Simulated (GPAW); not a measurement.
## CaS (Oldhamite): what the settings do to the optical spectrum

How far do the settings move the optical read-outs of CaS (Oldhamite)? The cell comes from an older database entry, whose edges can differ from later determinations, mostly by under a per cent.

Method: DFT, LDA, plane-wave PAW (GPAW data sets), scalar-relativistic, RPA, optical limit, in GPAW 26.7.0.

This is a report of a sequence of runs, with most program output left out.

The database entry behind the starting cell differs from later determinations by our own check (0.1 to 0.3 % short, probably kX units), so it need not match the best structure at ambient conditions.

## 1. The starting structure

The structure is cubic, space group Fm-3m (No. 225). The conventional cell has a = 5.686 Å, b = 5.686 Å, c = 5.686 Å, α = 90.00°, β = 90.00°, γ = 90.00°. Nearest to Ca lie 6 S at 2.84 Å. Nearest to S lie 6 Ca at 2.84 Å. Farther neighbours and most contacts between anions are not listed.

## 2. Ground state

First the ground state: is it a metal or has it a gap?

This step: DFT, LDA, plane-wave PAW (GPAW data sets), scalar-relativistic, ground state (GPAW 26.7.0).

gs.py reads:

```python
from ase import Atoms
from ase.dft.bandgap import bandgap
from gpaw import GPAW, PW, FermiDirac

atoms = Atoms(['Ca', 'S'],
              cell=[[0.000000000000, 2.843000000000, 2.843000000000],
                    [2.843000000000, 0.000000000000, 2.843000000000],
                    [2.843000000000, 2.843000000000, 0.000000000000]],
              scaled_positions=[[0.000000000000, 0.000000000000, 0.000000000000],
                                [0.500000000000, 0.500000000000, 0.500000000000]],
              pbc=[True, True, True])
atoms.calc = GPAW(mode=PW(400), xc='LDA', kpts={'size': (7, 7, 7), 'gamma': True},
                  occupations=FermiDirac(0.05), maxiter=150, txt='gs.txt')
print('energy (eV)', atoms.get_potential_energy())
print('Fermi level (eV)', atoms.calc.get_fermi_level())
print('valence electrons', atoms.calc.get_number_of_electrons())
print('gap (eV)', bandgap(atoms.calc, output=None)[0])
print('direct gap (eV)', bandgap(atoms.calc, direct=True, output=None)[0])
atoms.calc.write('gs.gpw')
```

On the command line:

```
OMP_NUM_THREADS=1 python gs.py
```

Wall time 3.5 s (1 thread of Arm Neoverse V1, shared host); peak memory 0.15 GiB.

Numbers from this step:

```
energy                 : -11.47 eV
Fermi energy           : 5.547 eV
gap on the k-mesh      : 2.692 eV
direct gap on the mesh : 3.608 eV
electrons              : 16
```

There is a gap, 2.69 eV on this mesh (points off the mesh can give less), so no carriers' term is needed.

## 3. Bands for the response

At the fixed density, many empty bands are solved on the mesh of the response, since the spectrum sums over them.

This step: DFT, LDA, plane-wave PAW (GPAW data sets), scalar-relativistic, bands at fixed density (GPAW 26.7.0).

nscf.py reads:

```python
from ase.dft.bandgap import bandgap
from gpaw import GPAW, FermiDirac

calc = GPAW('gs.gpw').fixed_density(kpts={'size': (16, 16, 16), 'gamma': True}, nbands=38, convergence={'bands': 32},
                                    occupations=FermiDirac(0.001), txt='nscf.txt')
print('gap (eV)', bandgap(calc, output=None)[0])
print('direct gap (eV)', bandgap(calc, direct=True, output=None)[0])
print('top band over the Fermi level (eV)', min(calc.get_eigenvalues(kpt=k)[31] for k in range(len(calc.get_ibz_k_points()))) - calc.get_fermi_level())
calc.write('full.gpw', mode='all')
```

On the command line:

```
OMP_NUM_THREADS=1 python nscf.py
```

Elapsed: 79 s, on 1 thread; peak memory 0.24 GiB.

Read-outs, printed or worked out from the files:

| Property | Result |
| --- | --- |
| gap on the k-mesh | 2.164 eV |
| direct gap on the mesh | 2.990 eV |

## 4. Dielectric function, RPA

Transitions between filled and empty bands, summed over the zone, give the optical response, so mesh, band count and broadening shape it.

The induced potential is part of this response.

This step: DFT, LDA, plane-wave PAW (GPAW data sets), scalar-relativistic, RPA, optical limit (GPAW 26.7.0).

df.py reads:

```python
from gpaw.response.df import DielectricFunction

df = DielectricFunction('full.gpw', frequencies={'type': 'nonlinear', 'domega0': 0.03, 'omega2': 8},
                        ecut=30,
                        eta=0.15,
                        nbands=32,
                        txt='df.txt')
for direction in ['x']:
    df.get_dielectric_function(xc='RPA', direction=direction, filename=f'df_{direction}.csv')
```

On the command line:

```
OMP_NUM_THREADS=1 python df.py
```

Run time: 12 s. Hardware: 1 thread; peak memory 0.22 GiB.

Read-outs, printed or worked out from the files:

- electronic dielectric constant ε∞, mean over x, y and z (by symmetry where fewer were run): 4.982
- main peak of Im epsilon, first axis: 6.023 eV

Values under the direct gap are tails of Lorentzian lines. The Im ε, E ∥ x by photon energy; read off at these points:

```
photon energy (eV)  Im ε, E ∥ x
                 0            0
                 1       0.0417
                 2        0.122
                 3        0.920
                 4         3.77
                 5         5.22
                 6         6.48
                 7         5.88
                 8         4.84
                 9         2.89
                10         1.37
                11         1.33
                12         1.95
                13         1.05
                14        0.801
                15        0.654
                16        0.709
                17        0.846
                18        0.546
                19        0.523
```

The Im ε, E ∥ x has its highest peak at 6.02 eV. 

## 5. Fewer bands

Transitions reach only as high as the empty bands summed, and the bands left out also lower the static response.

Changes to df.py since step 4:

```diff
@@ -5,3 +5,3 @@
                         eta=0.15,
-                        nbands=32,
+                        nbands=16,
                         txt='df.txt')
```

On the command line:

```
OMP_NUM_THREADS=1 python df.py
```

Elapsed: 6.7 s, on 1 thread; peak memory 0.23 GiB.

Numbers from this step:

* electronic dielectric constant ε∞, mean over x, y and z (by symmetry where fewer were run): 4.896
* main peak of Im epsilon, first axis: 6.031 eV

The runs together. Im ε against photon energy; read off at these points:

```
photon energy (eV)  base run  fewer bands
               0.0         0            0
               0.5    0.0193       0.0190
               1.0    0.0417       0.0409
               1.5    0.0720       0.0705
               2.0     0.122        0.119
               2.5     0.236        0.229
               3.0     0.920        0.881
               3.5      2.50         2.39
               4.0      3.77         3.63
               4.5      4.48         4.37
               5.0      5.22         5.13
               5.5      5.65         5.57
               6.0      6.48         6.40
               6.5      6.05         6.01
               7.0      5.88         5.94
               7.5      5.89         6.03
               8.0      4.84         5.10
               8.5      3.60         3.93
               9.0      2.89         3.23
               9.5      1.67         1.98
              10.0      1.37         1.62
              10.5      1.41         1.74
              11.0      1.33         1.78
              11.5      1.66         2.55
              12.0      1.95         2.94
              12.5      1.56            -
              13.0      1.05            -
              13.5     0.927            -
              14.0     0.801            -
              14.5     0.838            -
              15.0     0.654            -
              15.5     0.651            -
              16.0     0.709            -
              16.5     0.622            -
              17.0     0.846            -
              17.5     0.788            -
              18.0     0.546            -
              18.5     0.507            -
              19.0     0.523            -
              19.5     0.430            -
```

ε∞ goes from 4.98 to 4.90 and the main peak hardly moves (6.023 to 6.031 eV), at about the same cost with the bands' step included (this step alone took 6.7 s, against 12 s).

The Im ε (base run) has its highest peak at 6.02 eV. 

## 6. Broadening, 0.5 eV

Only the lines' width or shape changes, not the transitions.

Changes to df.py since step 5:

```diff
@@ -4,4 +4,4 @@
                         ecut=30,
-                        eta=0.15,
-                        nbands=16,
+                        eta=0.5,
+                        nbands=32,
                         txt='df.txt')
```

On the command line:

```
OMP_NUM_THREADS=1 python df.py
```

Run time: 12 s. Hardware: 1 thread; peak memory 0.23 GiB.

Numbers from this step:

* electronic dielectric constant ε∞, mean over x, y and z (by symmetry where fewer were run): 4.954
* main peak of Im epsilon, first axis: 6.134 eV

The runs together. Im ε against photon energy; read off at these points:

```
photon energy (eV)  base run  broadening, 0.5 eV
               0.0         0                   0
               1.0    0.0417               0.135
               2.0     0.122               0.382
               3.0     0.920                1.34
               4.0      3.77                3.34
               5.0      5.22                4.69
               6.0      6.48                5.37
               6.1      6.35                5.38
               7.0      5.88                5.27
               8.0      4.84                4.33
               9.0      2.89                2.81
              10.0      1.37                1.71
              11.0      1.33                1.54
              12.0      1.95                1.66
              13.0      1.05                1.19
              14.0     0.801               0.894
              15.0     0.654               0.750
              16.0     0.709               0.715
              17.0     0.846               0.763
              18.0     0.546               0.611
              19.0     0.523               0.523
```

ε∞ goes from 4.98 to 4.95 and the main peak goes from 6.02 to 6.13 eV, at about the same cost with the bands' step included (this step alone took 12 s, against 12 s).

The Im ε (base run) has its highest peak at 6.02 eV. 

## 7. Tetrahedron sum

Another way to do the sum over the zone.

Changes to df.py since step 6:

```diff
@@ -4,4 +4,5 @@
                         ecut=30,
-                        eta=0.5,
+                        eta=0.15,
                         nbands=32,
+                        integrationmode='tetrahedron integration',
                         txt='df.txt')
```

On the command line:

```
OMP_NUM_THREADS=1 python df.py
```

Wall time 14 s (1 thread); peak memory 0.24 GiB.

Numbers from this step:

* electronic dielectric constant ε∞, mean over x, y and z (by symmetry where fewer were run): 4.966
* main peak of Im epsilon, first axis: 5.945 eV

The tetrahedron sum gives smoother curves; where it departs from the point sum, at least one of the two isn't converged on this mesh.

The runs together. The Im ε by photon energy; read off at these points:

```
photon energy (eV)  base run  tetrahedron sum
               0.0         0                0
               0.5    0.0193           0.0188
               1.0    0.0417           0.0405
               1.5    0.0720           0.0695
               2.0     0.122            0.116
               2.5     0.236            0.217
               3.0     0.920            0.722
               3.5      2.50             2.37
               4.0      3.77             3.75
               4.5      4.48             4.66
               5.0      5.22             5.28
               5.5      5.65             5.73
               6.0      6.48             6.25
               6.5      6.05             5.88
               7.0      5.88             6.13
               7.5      5.89             5.94
               8.0      4.84             4.70
               8.5      3.60             3.57
               9.0      2.89             2.98
               9.5      1.67             1.70
              10.0      1.37             1.39
              10.5      1.41             1.50
              11.0      1.33             1.32
              11.5      1.66             1.65
              12.0      1.95             1.93
              12.5      1.56             1.57
              13.0      1.05             1.07
              13.5     0.927            0.944
              14.0     0.801            0.783
              14.5     0.838            0.857
              15.0     0.654            0.640
              15.5     0.651            0.631
              16.0     0.709            0.730
              16.5     0.622            0.628
              17.0     0.846            0.867
              17.5     0.788            0.799
              18.0     0.546            0.555
              18.5     0.507            0.514
              19.0     0.523            0.557
              19.5     0.430            0.422
```

ε∞ goes from 4.98 to 4.97 and the main peak goes from 6.02 to 5.95 eV, at about the same cost with the bands' step included (this step alone took 14 s, against 12 s).

## 8. Runs side by side

Times include the step that made the bands; memory is that of the last step alone.

Times are for 1 thread of Arm Neoverse V1, shared host. Results by setting:

```
no.                       run  electronic dielectric constant ε∞, mean over x, y and z (by symmetry where fewer were run)  main peak of Im epsilon, first axis (eV)  time  memory (GiB)
  1  dielectric function, RPA                                                                                       4.982                                     6.023  91 s          0.22
  2               fewer bands                                                                                       4.896                                     6.031  86 s          0.23
  3        broadening, 0.5 eV                                                                                       4.954                                     6.134  91 s          0.23
  4           tetrahedron sum                                                                                       4.966                                     5.945  93 s          0.24
```

## 9. Results

```
electronic dielectric constant ε∞, mean over x, y and z (by symmetry where fewer were run) (RPA) : 4.98
main peak of Im epsilon, first axis                                                              : 6.02 eV
```

What this shows: ε∞ moves most in “fewer bands” (-2 %). It changes by under 1 % in “broadening, 0.5 eV” and “tetrahedron sum”. On the mesh the gap is 2.16 eV and the least direct gap 2.99 eV, so on this mesh the band edges lie at different points. Across the runs of step 8 the electronic dielectric constant ε∞, mean over x, y and z (by symmetry where fewer were run) runs from 4.896 (fewer bands) to 4.982 (dielectric function, RPA). Excitons and phonon-assisted transitions are missing; LDA gaps are as a rule too small, which pulls the onset down and ε∞ up. The sum runs over mesh points, so small or evenly spaced maxima can still be ripples of the mesh.

[Machine, clock and banner lines and Python warnings are left out of the logs.]

[Logs are printed without paths, hosts, clocks, repeated set-up lines and the standing remarks that a program may print on its own settings, such as how far it seeks lower states.]

[Hosts, paths, dates, database ids (printed as entryN), source tags and the programs' standing remarks are cut or masked in the printed files.]
